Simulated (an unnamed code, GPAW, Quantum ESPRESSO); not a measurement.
# Bands by layer and vacuum level of monolayer T-MnS2, part 5 of 8

How far below the vacuum do the levels of monolayer T-MnS2 lie, and where along the normal do they sit?

unnamed code, Quantum ESPRESSO 7.5 and GPAW 26.7.0; DFT, LDA, plane-wave PAW, default files, scalar-relativistic (the session's first sound run).

So far. Step 2 (The crystal that the slab is cut from): This run is spin-polarised, with a net moment of 2.92 μB a cell. At the Fermi level the DOS is 1.03 states/eV a cell, and on the broadened curves S 3p holds 52 % of the total there. Step 4 (Bands by layer): The largest force component on a free atom is 0.067 eV/Å. The relaxation held a dispersion term that this run leaves out, so the two needn't agree; the term doesn't enter the levels.

## 8. Quantum ESPRESSO: bands

Level of this step: DFT, LDA, plane waves, ultrasoft GBRV pseudopotentials, scalar-relativistic (Quantum ESPRESSO).

The bands are solved at chosen points on the fixed potential, and their plane-wave coefficients give each state's share by layer.

The input, bands.in:

```
&control
  calculation = 'bands'
  prefix = 'pes'
  outdir = './tmp'
  pseudo_dir = './pp'
  verbosity = 'high'
/
&system
  ibrav = 0
  nat = 3
  ntyp = 2
  ecutwfc = 40.0
  ecutrho = 200.0
  occupations = 'smearing'
  nbnd = 23
  smearing = 'fd'
  degauss = 0.00367
  nspin = 2
  starting_magnetization(2) = 0.267
/
&electrons
  conv_thr = 3e-09
  mixing_beta = 0.3
  electron_maxstep = 120
  mixing_mode = 'local-TF'
  diago_full_acc = .true.
/
ATOMIC_SPECIES
S 32.0600 s_lda_v1.4.uspp.F.UPF
Mn 54.9380 mn_lda_v1.5.uspp.F.UPF
CELL_PARAMETERS angstrom
 3.362158191 -0.000000000 0.000000000
 -1.681079095 2.911714405 0.000000000
 0.000000000 0.000000000 17.614127908
ATOMIC_POSITIONS crystal
S -0.000000000 -0.000000000 0.570655611
Mn 0.666666667 0.333333333 0.500000000
S 0.333333333 0.666666667 0.429344389
K_POINTS crystal
48
 0.33333333 0.33333333 0.00000000 1
 0.31666667 0.31666667 0.00000000 1
 0.30000000 0.30000000 0.00000000 1
 0.28333333 0.28333333 0.00000000 1
 0.26666667 0.26666667 0.00000000 1
 0.25000000 0.25000000 0.00000000 1
 ! [... 40 more points ...]
 0.36666667 0.26666667 0.00000000 1
 0.35000000 0.30000000 0.00000000 1
```

Run with:

```
$ OMP_NUM_THREADS=1 mpirun -n 8 pw.x -nk 8 -in bands.in > bands.out
```

The program printed:

```text
[banner, memory and clock lines left out]
Program PWSCF v.7.5 starts

          URL

     Atomic positions and unit cell read from directory:
     ./tmp/pes.save/

     Message from routine setup:
     using ibrav=0 with symmetry is DISCOURAGED, use correct ibrav instead

     G-vector sticks info

     bravais-lattice index     =            0
     lattice parameter (alat)  =       6.3536  a.u.
     unit-cell volume          =    1163.6561 (a.u.)^3
     number of atoms/cell      =            3
     number of atomic types    =            2
     number of electrons       =        27.00
     number of Kohn-Sham states=           23
     kinetic-energy cutoff     =      40.0000  Ry
     charge density cutoff     =     200.0000  Ry
     Exchange-correlation=  SLA  PZ   NOGX NOGC
                           (   1   1   0   0   0   0   0)

     celldm(1)=   6.353558  celldm(2)=   0.000000  celldm(3)=   0.000000
     celldm(4)=   0.000000  celldm(5)=   0.000000  celldm(6)=   0.000000

     crystal axes: (cart. coord. in units of alat)
               a(1) = (   1.000000  -0.000000   0.000000 )
               a(2) = (  -0.500000   0.866025   0.000000 )
               a(3) = (   0.000000   0.000000   5.238935 )

     reciprocal axes: (cart. coord. in units 2 pi/alat)
               b(1) = (  1.000000  0.577350 -0.000000 )
               b(2) = (  0.000000  1.154701 -0.000000 )
               b(3) = ( -0.000000 -0.000000  0.190878 )

     PseudoPot. # 1 for S  read from file:
     ./pp/s_lda_v1.4.uspp.F.UPF
     Pseudo is Ultrasoft + core correction, Zval =  6.0
     Generated by new atomic code, or converted to UPF format
     Using radial grid of  907 points,  6 beta functions with:
                l(1) =   0
                l(2) =   0
                l(3) =   1
                l(4) =   1
                l(5) =   2
                l(6) =   2
     Q(r) pseudized with  8 coefficients,  rinner =    1.300   1.300   1.300
                                                       1.300   1.300

     PseudoPot. # 2 for Mn read from file:
     ./pp/mn_lda_v1.5.uspp.F.UPF
     Pseudo is Ultrasoft + core correction, Zval = 15.0
     Generated by new atomic code, or converted to UPF format
     Using radial grid of  859 points,  6 beta functions with:
                l(1) =   0
                l(2) =   0
                l(3) =   1
                l(4) =   1
                l(5) =   2
                l(6) =   2
     Q(r) pseudized with  8 coefficients,  rinner =    0.950   0.950   0.950
                                                       0.950   0.950

     atomic species   valence    mass     pseudopotential
     S                 6.00    32.06000     S ( 1.00)
     Mn               15.00    54.93800     Mn( 1.00)

     Starting magnetic structure
     atomic species   magnetization
     S               0.000
     Mn              0.267

     12 Sym. Ops., with inversion, found ( 6 have fractional translation)

                                    s                        frac. trans.

      isym =  1     identity

 cryst.   s( 1) = (     1          0          0      )
                  (     0          1          0      )
                  (     0          0          1      )

 cart.    s( 1) = (  1.0000000 -0.0000000  0.0000000 )
                  (  0.0000000  1.0000000  0.0000000 )
                  (  0.0000000  0.0000000  1.0000000 )

      isym =  2     180 deg rotation - cart. axis [1,0,0]

 cryst.   s( 2) = (     1          0          0      )    f =( -0.3333333 )
                  (    -1         -1          0      )       (  0.3333333 )
                  (     0          0         -1      )       (  0.0000000 )

 cart.    s( 2) = (  1.0000000 -0.0000000  0.0000000 )    f =( -0.5000000 )
                  (  0.0000000 -1.0000000  0.0000000 )       (  0.2886751 )
                  (  0.0000000  0.0000000 -1.0000000 )       (  0.0000000 )

      isym =  3     120 deg rotation - cryst. axis [0,0,1]

 cryst.   s( 3) = (     0          1          0      )
                  (    -1         -1          0      )
                  (     0          0          1      )

 cart.    s( 3) = ( -0.5000000 -0.8660254  0.0000000 )
                  (  0.8660254 -0.5000000  0.0000000 )
                  (  0.0000000  0.0000000  1.0000000 )

      isym =  4     120 deg rotation - cryst. axis [0,0,-1]

 cryst.   s( 4) = (    -1         -1          0      )
                  (     1          0          0      )
                  (     0          0          1      )

 cart.    s( 4) = ( -0.5000000  0.8660254  0.0000000 )
                  ( -0.8660254 -0.5000000  0.0000000 )
                  (  0.0000000  0.0000000  1.0000000 )

      isym =  5     180 deg rotation - cryst. axis [0,1,0]

 cryst.   s( 5) = (    -1         -1          0      )    f =( -0.3333333 )
                  (     0          1          0      )       (  0.3333333 )
                  (     0          0         -1      )       (  0.0000000 )

 cart.    s( 5) = ( -0.5000000 -0.8660254  0.0000000 )    f =( -0.5000000 )
                  ( -0.8660254  0.5000000  0.0000000 )       (  0.2886751 )
                  (  0.0000000  0.0000000 -1.0000000 )       (  0.0000000 )

      isym =  6     180 deg rotation - cryst. axis [1,1,0]

 cryst.   s( 6) = (     0          1          0      )    f =( -0.3333333 )
                  (     1          0          0      )       (  0.3333333 )
                  (     0          0         -1      )       (  0.0000000 )

 cart.    s( 6) = ( -0.5000000  0.8660254  0.0000000 )    f =( -0.5000000 )
                  (  0.8660254  0.5000000  0.0000000 )       (  0.2886751 )
                  (  0.0000000  0.0000000 -1.0000000 )       (  0.0000000 )

      isym =  7     inversion

 cryst.   s( 7) = (    -1          0          0      )    f =( -0.3333333 )
                  (     0         -1          0      )       (  0.3333333 )
                  (     0          0         -1      )       (  0.0000000 )

 cart.    s( 7) = ( -1.0000000  0.0000000  0.0000000 )    f =( -0.5000000 )
                  (  0.0000000 -1.0000000  0.0000000 )       (  0.2886751 )
                  (  0.0000000  0.0000000 -1.0000000 )       (  0.0000000 )

      isym =  8     inv. 180 deg rotation - cart. axis [1,0,0]

 cryst.   s( 8) = (    -1          0          0      )
                  (     1          1          0      )
                  (     0          0          1      )

 cart.    s( 8) = ( -1.0000000  0.0000000  0.0000000 )
                  (  0.0000000  1.0000000  0.0000000 )
                  (  0.0000000  0.0000000  1.0000000 )

      isym =  9     inv. 120 deg rotation - cryst. axis [0,0,1]

 cryst.   s( 9) = (     0         -1          0      )    f =( -0.3333333 )
[...]
k(   44) = (   0.4166667   0.1666667   0.0000000), wk =   0.0208333
        k(   45) = (   0.4000000   0.2000000   0.0000000), wk =   0.0208333
        k(   46) = (   0.3833333   0.2333333   0.0000000), wk =   0.0208333
        k(   47) = (   0.3666667   0.2666667   0.0000000), wk =   0.0208333
        k(   48) = (   0.3500000   0.3000000   0.0000000), wk =   0.0208333

     Dense  grid:    55667 G-vectors     FFT dimensions: (  30,  30, 150)

     Smooth grid:    39729 G-vectors     FFT dimensions: (  27,  27, 135)

     Check: negative core charge=   -0.000013
     Generating pointlists ...
     new r_m :   0.2829 (alat units)  1.7974 (a.u.) for type    1
     new r_m :   0.2829 (alat units)  1.7974 (a.u.) for type    2

     The potential is recalculated from file :
     ./tmp/pes.save/charge-density

     negative rho (up, down):  2.053E-03 8.368E-04
     Starting wfcs are   21 randomized atomic wfcs +    2 random wfcs

     Band Structure Calculation
     Davidson diagonalization with overlap

     Computing kpt #:     1  of    12 on this pool

     Computing kpt #:     2  of    12 on this pool
     c_bands:  1 eigenvalues not converged

     Computing kpt #:     3  of    12 on this pool

     Computing kpt #:     4  of    12 on this pool

     Computing kpt #:     5  of    12 on this pool

     Computing kpt #:     6  of    12 on this pool

     Computing kpt #:     7  of    12 on this pool
     c_bands:  1 eigenvalues not converged

     Computing kpt #:     8  of    12 on this pool

     Computing kpt #:     9  of    12 on this pool

     Computing kpt #:    10  of    12 on this pool

     Computing kpt #:    11  of    12 on this pool

     Computing kpt #:    12  of    12 on this pool

     ethr =  1.11E-11,  avg # of iterations = 81.7

     End of band structure calculation

 ------ SPIN UP ------------

          k = 0.3333 0.5774 0.0000 (  4944 PWs)   bands (ev):

   -82.2590 -51.3639 -51.3639 -51.3405 -13.8439 -13.8439  -6.8640  -6.8640
    -6.8187  -4.8630  -4.8630  -4.6969  -3.9443  -2.9280  -2.9280  -0.5434
    -0.5434   5.3458   6.6449   6.6449   7.6808   8.3137   8.3652

          k = 0.3167 0.5485 0.0000 (  4954 PWs)   bands (ev):

   -82.2590 -51.3650 -51.3626 -51.3405 -13.8841 -13.8170  -6.9797  -6.8875
    -6.6480  -4.9367  -4.8815  -4.6122  -3.9289  -2.9932  -2.8662  -0.6373
    -0.4353   5.3492   6.4294   6.8045   7.7492   8.1079   8.3658

          k = 0.3000 0.5196 0.0000 (  4936 PWs)   bands (ev):

   -82.2590 -51.3659 -51.3612 -51.3406 -13.9491 -13.7944  -7.0636  -6.9041
    -6.4544  -5.0474  -4.9322  -4.4697  -3.8807  -3.0737  -2.7929  -0.7186
    -0.3185   5.3653   6.1478   6.9906   7.8228   7.8834   8.1053

          k = 0.2833 0.4907 0.0000 (  4948 PWs)   bands (ev):

   -82.2591 -51.3665 -51.3599 -51.3406 -14.0394 -13.7773  -7.0914  -6.9148
    -6.2656  -5.1430  -5.0142  -4.3125  -3.8027  -3.1630  -2.7088  -0.7827
    -0.2077   5.3960   5.8705   7.1901   7.6751   7.7174   7.7572

          k = 0.2667 0.4619 0.0000 (  4964 PWs)   bands (ev):

   -82.2591 -51.3668 -51.3585 -51.3408 -14.1541 -13.7668  -7.0633  -6.9208
    -6.0888  -5.2125  -5.1220  -4.1444  -3.7050  -3.2497  -2.6164  -0.8266
    -0.1166   5.4349   5.6252   7.2442   7.4303   7.5315   7.6072

          k = 0.2500 0.4330 0.0000 (  4964 PWs)   bands (ev):

   -82.2592 -51.3666 -51.3572 -51.3409 -14.2900 -13.7634  -6.9831  -6.9223
    -5.9309  -5.2510  -5.2491  -3.9652  -3.6127  -3.3075  -2.5194  -0.8480
    -0.0561   5.4225   5.4684   6.8655   7.3911   7.4490   7.5480

          k = 0.2333 0.4041 0.0000 (  4952 PWs)   bands (ev):

   -82.2593 -51.3661 -51.3559 -51.3411 -14.4430 -13.7676  -6.9184  -6.8572
    -5.7981  -5.3889  -5.2573  -3.7746  -3.5817  -3.2782  -2.4223  -0.8451
    -0.0338   5.2631   5.4746   6.5045   7.2270   7.3072   7.4022

          k = 0.2167 0.3753 0.0000 (  4966 PWs)   bands (ev):

   -82.2594 -51.3652 -51.3546 -51.3414 -14.6080 -13.7792  -6.9077  -6.6956
    -5.6974  -5.5312  -5.2329  -3.6123  -3.5718  -3.1616  -2.3303  -0.8160
    -0.0520   5.1389   5.4222   6.2014   6.9443   7.0623   7.2338

          k = 0.2000 0.3464 0.0000 (  4978 PWs)   bands (ev):

[...]
-0.1070   5.0341   5.2833   5.9757   6.6638   6.7987   7.1698

          k = 0.1833 0.3175 0.0000 (  4987 PWs)   bands (ev):

[...]
-0.1889   4.9299   5.0700   5.8054   6.4334   6.5897   7.0890

          k = 0.1667 0.2887 0.0000 (  4985 PWs)   bands (ev):

[...]
-0.2831   4.8123   4.8257   5.6373   6.2796   6.4355   6.8845

          k = 0.1500 0.2598 0.0000 (  4987 PWs)   bands (ev):

[...]
-0.3709   4.5814   4.6771   5.4484   6.2070   6.3215   6.6045

          k = 0.1333 0.2309 0.0000 (  4997 PWs)   bands (ev):

[...]
-0.2542   4.3513   4.5299   5.2492   6.1929   6.1994   6.3503

          k = 0.1167 0.2021 0.0000 (  5015 PWs)   bands (ev):

[...]
-0.0875   4.1415   4.3799   5.0547   5.9407   6.2299   6.2404

          k = 0.1000 0.1732 0.0000 (  5003 PWs)   bands (ev):

[...]
0.0751   3.9546   4.2357   4.8735   5.6452   6.1547   6.3195

          k = 0.0833 0.1443 0.0000 (  4981 PWs)   bands (ev):

[...]
0.2227   3.7922   4.1035   4.7102   5.3461   6.0828   6.4280

[...]
------ SPIN DOWN ----------

[...]
k = 0.4667 0.3464 0.0000 (  4956 PWs)   bands (ev):

[...]
1.4499   4.5419   5.1795   6.3564   6.6201   7.6724   7.8671

          k = 0.4500 0.3753 0.0000 (  4952 PWs)   bands (ev):

[...]
1.4076   4.7334   5.4510   6.5285   6.6989   7.4857   7.9469

          k = 0.4333 0.4041 0.0000 (  4936 PWs)   bands (ev):

[...]
1.3474   4.9709   5.7402   6.7898   6.8033   7.2968   8.0615

          k = 0.4167 0.4330 0.0000 (  4940 PWs)   bands (ev):

[...]
1.2700   5.2231   6.0117   6.8614   7.1327   7.2261   8.2154

          k = 0.4000 0.4619 0.0000 (  4938 PWs)   bands (ev):

   -79.1965 -48.4144 -48.4012 -48.3817 -13.8775 -13.7447  -7.0865  -6.2418
    -5.4292  -4.6553  -3.9914  -3.7594  -1.3376  -0.8447  -0.6895   0.7119
     1.1771   5.4533   6.2614   6.7837   7.3988   7.5128   8.4113

          k = 0.3833 0.4907 0.0000 (  4932 PWs)   bands (ev):

   -79.1965 -48.4132 -48.4032 -48.3817 -13.8440 -13.7259  -6.9425  -6.2620
    -5.7221  -4.6202  -3.9757  -3.8429  -1.3335  -0.7865  -0.6568   0.6496
     1.0726   5.6280   6.4974   6.7041   7.7005   7.8615   8.5305

          k = 0.3667 0.5196 0.0000 (  4938 PWs)   bands (ev):

   -79.1964 -48.4118 -48.4051 -48.3816 -13.8091 -13.7162  -6.7824  -6.2865
    -5.9904  -4.5797  -3.9628  -3.9215  -1.3415  -0.7318  -0.6356   0.6378
     0.9621   5.7292   6.6928   6.7176   8.0515   8.0559   8.3202

          k = 0.3500 0.5485 0.0000 (  4944 PWs)   bands (ev):

   -79.1964 -48.4103 -48.4070 -48.3815 -13.7744 -13.7199  -6.6120  -6.3141
    -6.2183  -4.5452  -3.9741  -3.9609  -1.3522  -0.6859  -0.6322   0.6746
     0.8527   5.7673   6.7573   6.8853   7.8388   8.3841   8.4271

     XML data file, pseudopotentials, collected wavefunctions

```

A(k,E), total, spin up over k along the path and E. Zero: Fermi level.

Values in eV⁻¹, 12 rows by 16 columns, each cell a mean:
```
0.20 0.39 0.46 0.29 0.60 1.38 1.70 1.60 1.01 0.89 0.93 1.18 1.40 0.98 0.39 0.20
1.63 1.28 1.26 1.67 1.45 0.71 0.28 0.44 0.99 0.91 1.05 0.85 0.62 1.06 1.54 1.65
0.40 0.57 0.57 0.43 0.45 0.67 0.98 0.82 0.61 0.59 0.28 0.16 0.14 0.16 0.30 0.38
0.40 0.66 1.03 1.53 2.48 2.16 1.57 1.85 2.41 2.17 0.97 0.31 0.21 0.25 0.35 0.38
1.83 1.61 1.71 1.74 0.99 1.42 1.75 1.62 1.14 1.20 2.12 2.03 1.47 1.73 1.86 1.84
1.37 1.86 1.60 1.05 0.93 1.12 1.47 1.32 1.00 1.12 1.49 2.58 3.47 2.65 1.80 1.36
2.56 1.47 0.85 1.22 1.76 1.30 0.87 1.04 1.56 1.26 1.04 0.81 0.62 1.12 1.75 2.57
0.66 1.57 2.35 1.90 1.02 0.73 0.72 0.71 0.87 1.69 1.95 1.87 1.86 1.90 1.60 0.66
1.78 1.43 1.55 1.88 2.12 2.06 1.84 1.95 2.12 1.87 1.39 1.19 1.15 1.12 1.33 1.81
1.30 1.30 0.80 0.48 0.36 0.53 0.72 0.64 0.41 0.46 0.88 0.79 0.43 0.58 1.05 1.27
0.14 0.14 0.11 0.09 0.09 0.09 0.10 0.09 0.09 0.09 0.13 0.41 0.77 0.65 0.28 0.15
0.06 0.06 0.05 0.04 0.04 0.04 0.04 0.04 0.04 0.04 0.05 0.07 0.09 0.08 0.07 0.06
```
Columns: k along the path (Å⁻¹) from 0 to 2.95; rows upwards: E (eV) from -7.7 to 2.55.

Peaks of A(k,E) at the labelled points: for each region the eleven nearest the zero at most, each over 6 % of that point's highest, and the highest may be left out; weight and spread sum the levels within three half widths or 0.3 eV, so near peaks share levels. Peaks of the spectral function, the first 40 of 78 rows:

```csv
point,weight on,E (eV),A (1/eV),weight near the peak,rms spread of levels (eV)
K,total,-5.1,5.638,6,0.234
K,total,-4.66,5.229,6,0.234
K,total,-3.06,5.161,4,0.137
K,total,-2.22,5.387,4,0.245
K,total,-1.18,3.538,2,0
K,total,0.4,2.158,1,0
K,total,1.14,6.174,4,0.054
K,total,2.5,3.365,2,0
K,top,-5.08,1.486,1.628,0.232
K,top,-4.66,1.459,1.628,0.232
K,top,-2.96,1.526,1.237,0.137
K,top,-2.24,1.162,0.997,0.271
K,top,-1.18,0.599,0.327,0
K,top,0.42,0.214,0.068,0
K,top,1.18,1.144,0.731,0.047
K,top,2.5,0.744,0.446,0
K,middle,-5.1,1.447,1.457,0.238
K,middle,-4.64,1.223,1.457,0.238
K,middle,-3.12,1.654,1.005,0.084
K,middle,-2.22,2.275,1.384,0.116
K,middle,-1.18,1.888,1.096,0
K,middle,0.4,1.304,0.642,0
K,middle,1.12,3.13,1.999,0.05
K,middle,2.5,1.398,0.823,0
Γ,total,-5.22,2.048,2,0.277
Γ,total,-4.44,4.093,3,0.118
Γ,total,-3.28,3.593,2,0
Γ,total,-2.48,3.594,2,0
Γ,total,-1.02,4.333,3,0.115
Γ,total,0,9.226,6,0.054
Γ,total,0.94,2.173,1,0
Γ,total,2.3,3.417,2,0
Γ,top,-5.22,0.512,0.552,0.277
Γ,top,-4.64,0.708,0.816,0.331
Γ,top,-3.28,0.632,0.361,0
Γ,top,-2.48,0.248,0.1,0
Γ,top,-1,1.175,0.81,0.11
Γ,top,0.02,2.421,1.556,0.047
Γ,top,0.94,0.495,0.21,0
Γ,top,2.3,1.178,0.7,0
```

Levels are drawn here with a half width of 0.2 eV, so heights of A(k,E) don't compare between steps with other widths.

(Part 5 of 8 ends here.)

[Logs are printed without paths, hosts, clocks, repeated set-up lines and the standing remarks that a program may print on its own settings, such as how far it seeks lower states.]

[Hosts, paths, dates, database ids (printed as entryN), source tags and the programs' standing remarks are cut or masked in the printed files.]

[Maps of the electrostatic potential energy from the unnamed code leave out the sawtooth potential of an applied field or a dipole correction, so their vacuum need not be flat; work functions include it.]
